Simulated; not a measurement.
# GdTe: optical spectrum from first principles

What colour and refractive index does GdTe have at this level of theory?

Main program and level: unnamed code; DFT, PBE, plane-wave PAW, default files, scalar-relativistic, independent-particle optical response without local fields.

### 1. The starting structure

The structure is hexagonal, space group P-6m2 (No. 187). The conventional cell has a = 4.142 Å, b = 4.142 Å, c = 4.105 Å, α = 90.00°, β = 90.00°, γ = 120.00°. Nearest to Gd lie 6 Te at 3.15 Å. Nearest to Te lie 6 Gd at 3.15 Å. Farther neighbours and most contacts between anions are not listed.

### 2. Ground state and bands

The self-consistent density comes first; it also tells whether there is a gap, which decides the occupations and the need for a Drude term.

This step: DFT, PBE, plane-wave PAW, default files, scalar-relativistic, ground state.

Contents of input.yaml:

```yaml
crystal:
  lattice:
    - [4.1415481358, 0.0, 0.0]
    - [-2.0707740679, 3.5866858966, 0.0]
    - [0.0, 0.0, 4.10524389]
  atoms:
    - { symbol: Gd, position: [0.0, 0.0, 0.5], spin: 7.0 }
    - { symbol: Te, position: [0.6666666667, 0.3333333333, 0.0] }
magnetization:
  spin_polarized: true
kpoints:
  mp_grid: { grid: [6, 6, 6] }
  band_path:
    path:
      - [[0.0, 0.0, 0.0], [0.5, 0.0, 0.0], [0.33333333, 0.33333333, 0.0], [0.0, 0.0, 0.0], [0.0, 0.0, 0.5], [0.5, 0.0, 0.5], [0.33333333, 0.33333333, 0.5], [0.0, 0.0, 0.5]]
      - [[0.5, 0.0, 0.5], [0.5, 0.0, 0.0]]
      - [[0.33333333, 0.33333333, 0.0], [0.33333333, 0.33333333, 0.5]]
    npoints: 7
scf:
  occupations: { method: fermi_dirac, width: 0.05 }
  n_extra_bands: 6
hamiltonian:
  xc: pbe
  pseudopotentials: { kind: paw }
output:
  forces: true
  stress: true
  populations: true
  write_bands: true
  write_density: true
  write_potential: true
  elf: true
  volumetric_format: npy
```

On the command line:

```bash
dft run input.yaml --threads 2 --pin off --max-ram 5120MiB --backend cpu --events-out ev --progress --plain --runs-dir out
```

Numbers of over 12 decimals in the logs are rounded to 6 here.

The program printed:

```text
Warning: the band count 23 (scf.n_extra_bands) hosts the net moment |M| = 7.0000 μB (N_el = 34) but caps the reachable moment at 2·n_bands − N_el = 12.0000 μB, below the 25 bands that the automatic rule leaves for it — a moment growing past the seed, or the majority channel's smearing tail, pins there with fewer empty majority states than that count leaves; raise or omit scf.n_extra_bands unless the cap is intended
Gd: projections on atomic orbitals take those of the free atom [Kr 4d10] 4f7 5s2 5p6 5d1 6s2, of charge +0.00 (hamiltonian.pseudopotentials.projection_atoms); the dataset's partial waves leave at most 2.5e-4 of an orbital's norm unspanned inside its sphere
scf.n_extra_bands = 6 over 17 filled bands (N_el = 34.0): the run solves 23 bands
Engine: dft, aarch64-unknown-linux-gnu
Pseudopotentials: kind: paw
Pseudopotential: Gd, paw, valence charge 18, recommended cutoff 420 eV (normal), Gd.paw
Pseudopotential: Te, paw, valence charge 16, recommended cutoff 420 eV (normal), Te.paw
Functional definition: PBE
  parameter kappa = 0.804
  parameter beta = 0.066725
  exchange = pbe_x(kappa = kappa, mu = beta*pi^2/3)
  correlation = pbe_c(beta = beta)
Crystal: 2 atoms, lattice volume = 60.981 Å³
Basis set: ecut = 420 eV, 1177 PW (Γ), exchange–correlation on 60×60×60 points (8 copies of the dense FFT grid, shifted against one another)
Bands: 23, of which v1, the nominal top of the filled ones, is band 17 counted from 1 (16 counted from 0)
Symmetry: 12 space group operations
Space group: P-6m2 (ITA 187), of the structure as read, at distance tolerance 3.9e-5 Å
Magnetic group: BNS 187.209 (UNI 1439), of the structure as read, at distance tolerance 3.9e-5 Å
k-points: 28 of 216 (time reversal used)
Non-local potential: Gd, projectors of the file, l = 0: 3, l = 1: 2, l = 2: 2, l = 3: 3
Non-local potential: Te, projectors of the file, l = 0: 2, l = 1: 2, l = 2: 2, l = 3: 2
PAW form: soft (Blöchl's): semilocal exchange-correlation on the pseudo side does not see the compensation charge
PAW one-centre angular grid: Gd, 590 points (default); XC on 64 Gauss nodes
PAW one-centre angular grid: Te, 590 points (default); XC on 64 Gauss nodes
Initial density: superposition of atomic densities (chi_scale 0.1, normalization cell, long waves kept (reshape's long-wave potential 0.00 eV rms))
Starting moments: Σ|m| = 7 μB on 1 of 2 sites
Initial wavefunctions: pseudopotential atomic-orbital guess
Functional: x = pbe(κ = 0.804, μ = 0.219515), c = pbe(β = 0.066725)
SCF iter   1: F=—  HF=-16315.776620 eV  |F-HF|=—  |Δ(HF+E_count)|=         —  Δρ=3.19e-2 (↑3.19e-2 ↓2.12e-2)  dr2=3.40e0  dr2_m=4.13e-2  M=7.101 μB ∫|m|=7.174 μB  β_m=0.30  ethr=3.10e-3  ⟨swp⟩=5.9  Hψ=5423  notcnv=0
Mixer restart at iter 1: flushing history
preconditioner: auto → Kerker (q_TF=auto, 2.475 Å⁻¹)  [metal: Δε(μ)=0.006 eV  Ē_g=5.440 eV  σ=0.050 eV  W_gap=0.03  n_scr=20 (ndim 8)  ℏωp=19.0 eV  f_vac=0.000  D(μ)=8.36/eV (n_scr^D=144)]
spin=Collinear: Kerker preconditioning applied to the charge; magnetization (m = ρ↑ − ρ↓) channel mixes plain (no charge-response kernel on spin).
SCF iter   2: F=—  HF=-16315.185208 eV  |F-HF|=—  |Δ(HF+E_count)|=   5.91e-1  Δρ=1.90e-2 (↑1.90e-2 ↓1.41e-2)  dr2=1.32e0  dr2_m=2.36e-2  M=7.177 μB ∫|m|=7.245 μB  β_m=0.44  ethr=3.10e-3  ⟨swp⟩=3.4  Hψ=2816  notcnv=0
SCF iter   3: F=—  HF=-16314.853491 eV  |F-HF|=—  |Δ(HF+E_count)|=   3.32e-1  Δρ=8.18e-3 (↑8.18e-3 ↓7.40e-3)  dr2=2.16e-1  dr2_m=1.12e-2  M=7.297 μB ∫|m|=7.366 μB  β_m=0.52  ethr=3.10e-3  ⟨swp⟩=2.9  Hψ=2065  notcnv=0
SCF iter   4: F=—  HF=-16314.833818 eV  |F-HF|=—  |Δ(HF+E_count)|=   1.97e-2  Δρ=6.82e-3 (↑2.39e-3 ↓6.82e-3)  dr2=2.32e-2  dr2_m=7.78e-3  M=7.454 μB ∫|m|=7.527 μB  β_m=0.76  ethr=6.34e-4  ⟨swp⟩=3.1  Hψ=2434  notcnv=0
SCF iter   5: F=—  HF=-16314.903551 eV  |F-HF|=—  |Δ(HF+E_count)|=   6.97e-2  Δρ=6.39e-3 (↑1.97e-3 ↓6.39e-3)  dr2=1.68e-2  dr2_m=8.04e-3  M=7.580 μB ∫|m|=7.657 μB  β_m=0.33  ethr=6.81e-5  ⟨swp⟩=2.4  Hψ=2656  notcnv=0
SCF iter   6: F=—  HF=-16314.949314 eV  |F-HF|=—  |Δ(HF+E_count)|=   4.58e-2  Δρ=3.05e-3 (↑1.69e-3 ↓3.05e-3)  dr2=3.99e-3  dr2_m=2.45e-3  M=7.685 μB ∫|m|=7.769 μB  β_m=0.73  ethr=4.93e-5  ⟨swp⟩=2.9  Hψ=2889  notcnv=0
SCF iter   7: F=—  HF=-16314.963587 eV  |F-HF|=—  |Δ(HF+E_count)|=   1.43e-2  Δρ=3.97e-4 (↑2.91e-4 ↓3.97e-4)  dr2=5.01e-4  dr2_m=1.63e-5  M=7.782 μB ∫|m|=7.875 μB  β_m=0.86  ethr=1.17e-5  ⟨swp⟩=2.1  Hψ=2596  notcnv=0
SCF iter   8: F=—  HF=-16314.963535 eV  |F-HF|=—  |Δ(HF+E_count)|=   5.21e-5  Δρ=1.63e-4 (↑1.04e-4 ↓1.63e-4)  dr2=7.67e-5  dr2_m=2.25e-6  M=7.780 μB ∫|m|=7.873 μB  β_m=0.93  ethr=1.47e-6  ⟨swp⟩=2.6  Hψ=2245  notcnv=0
SCF iter   9: F=—  HF=-16314.963538 eV  |F-HF|=—  |Δ(HF+E_count)|=   3.06e-6  Δρ=7.67e-5 (↑3.92e-5 ↓7.67e-5)  dr2=3.27e-6  dr2_m=1.65e-6  M=7.784 μB ∫|m|=7.877 μB  β_m=0.97  ethr=2.26e-7  ⟨swp⟩=2.1  Hψ=2316  notcnv=0
SCF iter  10: F=—  HF=-16314.963549 eV  |F-HF|=—  |Δ(HF+E_count)|=   1.05e-5  Δρ=1.10e-5 (↑7.02e-6 ↓1.10e-5)  dr2=2.89e-7  dr2_m=7.47e-9  M=7.782 μB ∫|m|=7.874 μB  β_m=0.98  ethr=9.62e-9  ⟨swp⟩=2.0  Hψ=2436  notcnv=0
SCF iter  11: F=—  HF=-16314.963549 eV  |F-HF|=—  |Δ(HF+E_count)|=   2.97e-7  Δρ=3.31e-6 (↑3.31e-6 ↓3.09e-6)  dr2=4.15e-8  dr2_m=6.22e-10  M=7.781 μB ∫|m|=7.874 μB  β_m=0.99  ethr=8.51e-10  ⟨swp⟩=2.0  Hψ=2438  notcnv=0
SCF iter  12: F=-16314.963549 eV  HF=-16314.963549 eV  |F-HF|=2.06e-9  |Δ(HF+E_count)|=  7.89e-10  Δρ=1.66e-6 (↑8.84e-7 ↓1.66e-6)  dr2=3.61e-9  dr2_m=5.67e-10  M=7.781 μB ∫|m|=7.874 μB  ethr=1.22e-10  ⟨swp⟩=7.1  Hψ=8837  notcnv=0
SCF 1 converged in 12 iterations: F = -16314.963549 eV  dr2 = 3.61e-9
  greatest PAW one-centre occupation: 0.999 electrons in one spin orbital (limit 2), on the Gd atom at site 0 (counted from 0), in its partial waves of l = 0
NSCF: frozen V_eff on 66 k-points
SCF converged after 12 iterations
Magnetization: 7.7813 μB (20.8906 up, 13.1094 down)
Absolute magnetization: 7.8745 μB (∫|ρ↑−ρ↓|, with the PAW one-centre terms)
Spin contamination: 0.0182 ħ² per cell (⟨S²⟩ above its minimum at these occupations)
Per-site moments (μB) at R_I (Å): [(7.235123, 1.299914), (-0.032404, 1.299914)]
Free energy (F): -16314.963549 eV
Harris-Foulkes:  -16314.963549 eV  (|F-HF|=2.06e-9)
Internal energy: -16314.940412 eV  (E = F + TS)
E sigma→0 (E₀):  -16314.951980 eV
Entropy (-TS):   -0.023137 eV (-11.569 meV/atom)
Fermi energy:    12.141133 eV
--- Per-component energies (eV) ---
  E_band       = -253.552927
  E_kinetic    = 584.450294
  E_local      = -3273.136035  (includes V_loc(G=0)·N_el)
  E_nonlocal   = -19.296517
  E_hartree    = 1649.360640
  E_xc         = -358.518337
  E_vxc        = -358.488681  (∫ρ·V_xc dr)
  E_paw        = -11113.219589  (= ΣΔE_a)
  E_vpaw       = -485.800634  (= ΣTr[D̂ρ^β])
  E_aug_tail   = -0.000178  (compensation charges beyond the density's cutoff)
  E_ewald      = -3784.580689
  E_smearing   = -0.023137  (= −TS)
  E_closure    = 0.000000  (closes the sum)
  Σ components = -16314.963549   (vs F -16314.963549, Δ=0.00e0)
--- Forces (eV/Å), atoms counted from 1 ---
  atom   1  Gd    -0.00000000     0.00000000     0.00000000
  atom   2  Te     0.00000000     0.00000000     0.00000000
  max |Σ_I F_I| component: 2.54e-17 eV/Å
--- Stress (GPa, compression-positive) ---
        0.607018       0.000000       0.000000
       -0.000000       0.607018       0.000000
        0.000000       0.000000       0.435345
  P = ⅓ Tr σ = 0.5498 GPa (5.498 kbar)
--- Band table (eV; the first three rows and the last of 56) ---
  k-point 0 ↑: bands = [... 13 lower, 7.1743, 7.1774, 7.1774, 7.1926, 9.9504, 9.9504, 10.3670, 10.6779, ... 2 higher]
  k-point 1 ↑: bands = [... 13 lower, 7.1573, 7.1901, 7.1901, 7.1927, 8.6473, 10.0842, 10.0842, 12.0869, ... 2 higher]
  k-point 2 ↑: bands = [... 13 lower, 7.1572, 7.1929, 7.2072, 7.2072, 7.3302, 10.3600, 10.3600, 12.8658, ... 2 higher]
  k-point 27 ↓: bands = [... 13 lower, 12.3245, 12.3607, 12.4048, 12.4169, 12.4185, 12.4350, 12.4369, 13.7858, ... 2 higher]
--- Löwdin populations: 2 sites ---
  site symbol       q [e]    m [muB]
     0     Gd     17.8299     7.8012
     1     Te     16.0797    -0.0716
  spilling = 0.002659 (of n_electrons = 34.000000)
```

Run time: 24 s. Hardware: 2 threads of Arm Neoverse N1, shared host; peak memory 0.42 GiB; 40 s of CPU time.

This step gave:

```
free energy            : -16314.9635 eV
Fermi energy           : 12.14 eV
magnetization          : 7.781 μB
absolute magnetization : 7.874 μB
site moments           : 7.235, -0.03240 μB
electrons              : 34
symmetry operations    : 12
pressure               : 0.5498 GPa
volume                 : 60.98 Å³
gap on the path        : 0 eV
```

There are states at the Fermi level within the smearing, so the occupations stay smeared and the carriers get a Drude term. The cell is left with a pressure of 0.5 GPa, as it stands unrelaxed at this level.

Both spins together. Electronic bands along the path, in eV, zero at the Fermi level; # counts the bands kept:

```
          point    #13    #14    #15    #16    #17   #18   #19   #20
              Γ  -1.92  -1.84  -1.77  -1.46  -0.34  0.18  0.22  0.22
0.43 of the way  -2.14  -2.05  -1.93  -1.03   0.00  0.24  0.24  0.25
              M  -2.52  -1.99  -1.90  -1.08  -0.05  0.22  0.26  0.28
0.57 of the way  -2.97  -2.60  -2.53   0.10   0.14  0.21  0.25  0.26
              K  -3.56  -2.59  -2.54   0.16   0.21  0.25  0.26  0.30
0.43 of the way  -2.43  -2.42  -2.37  -0.44   0.11  0.23  0.25  0.26
              Γ  -1.92  -1.84  -1.77  -1.46  -0.34  0.18  0.22  0.22
0.43 of the way  -1.98  -1.84  -1.84   0.12   0.21  0.24  0.24  0.34
              A  -1.73  -1.65  -1.65   0.20   0.21  0.31  0.31  0.34
0.57 of the way  -3.17  -2.53  -2.42  -0.52   0.21  0.23  0.25  0.29
              L  -3.89  -2.94  -2.75  -0.49   0.20  0.23  0.26  0.29
0.43 of the way  -3.99  -2.98  -2.76  -0.38   0.21  0.21  0.26  0.28
              H  -3.87  -3.05  -2.79  -0.03   0.18  0.22  0.26  0.28
0.43 of the way  -3.48  -2.70  -2.53  -0.59   0.21  0.23  0.26  0.29
              A  -1.73  -1.65  -1.65   0.20   0.21  0.31  0.31  0.34
      jump to L  -3.89  -2.94  -2.75  -0.49   0.20  0.23  0.26  0.29
0.57 of the way  -3.08  -2.37  -2.31  -0.54   0.14  0.22  0.25  0.27
              M  -2.52  -1.99  -1.90  -1.08  -0.05  0.22  0.26  0.28
      jump to K  -3.56  -2.59  -2.54   0.16   0.21  0.25  0.26  0.30
0.57 of the way  -3.68  -3.51  -3.45   0.03   0.21  0.23  0.23  0.27
              H  -3.87  -3.05  -2.79  -0.03   0.18  0.22  0.26  0.28
```

Spin density in the ac plane at fractional y = 0.000, with atoms of Gd within 0.2 Å of it.

Ten even steps from '_' (0 e/Å³) to '@' (13 e/Å³), each cell a mean:
```
____________________________
____________________________
____________________________
____________________________
::..______________________..
%%++..__________________::**
@@**..__________________::##
==::____________________..--
____________________________
____________________________
____________________________
____________________________
____________________________
```
Atoms in or near the plane, at fractional coordinates: Gd at (0.00, 0.50).

ELF in the ac plane at fractional y = 0.000, with atoms of Gd within 0.2 Å of it. It is the smooth field of the valence electrons, not physical close to the nuclei.

Ten even steps from '0' (0.10) to '9' (0.82), each cell a mean:
```
00247777776410
00025777774200
21002577651002
87410245410157
99840023101599
48971012003897
27971011003896
89950022102699
98520144310279
54101466530024
00014777763100
00146777776310
01357777776421
```
Atoms in or near the plane, at fractional coordinates: Gd at (0.00, 0.50).

(Continued in part 2 of 2.)

[Logs are printed without paths, hosts, clocks, repeated set-up lines and the standing remarks that a program may print on its own settings, such as how far it seeks lower states.]

[Hosts, paths, dates, database ids (printed as entryN), source tags and the programs' standing remarks are cut or masked in the printed files.]
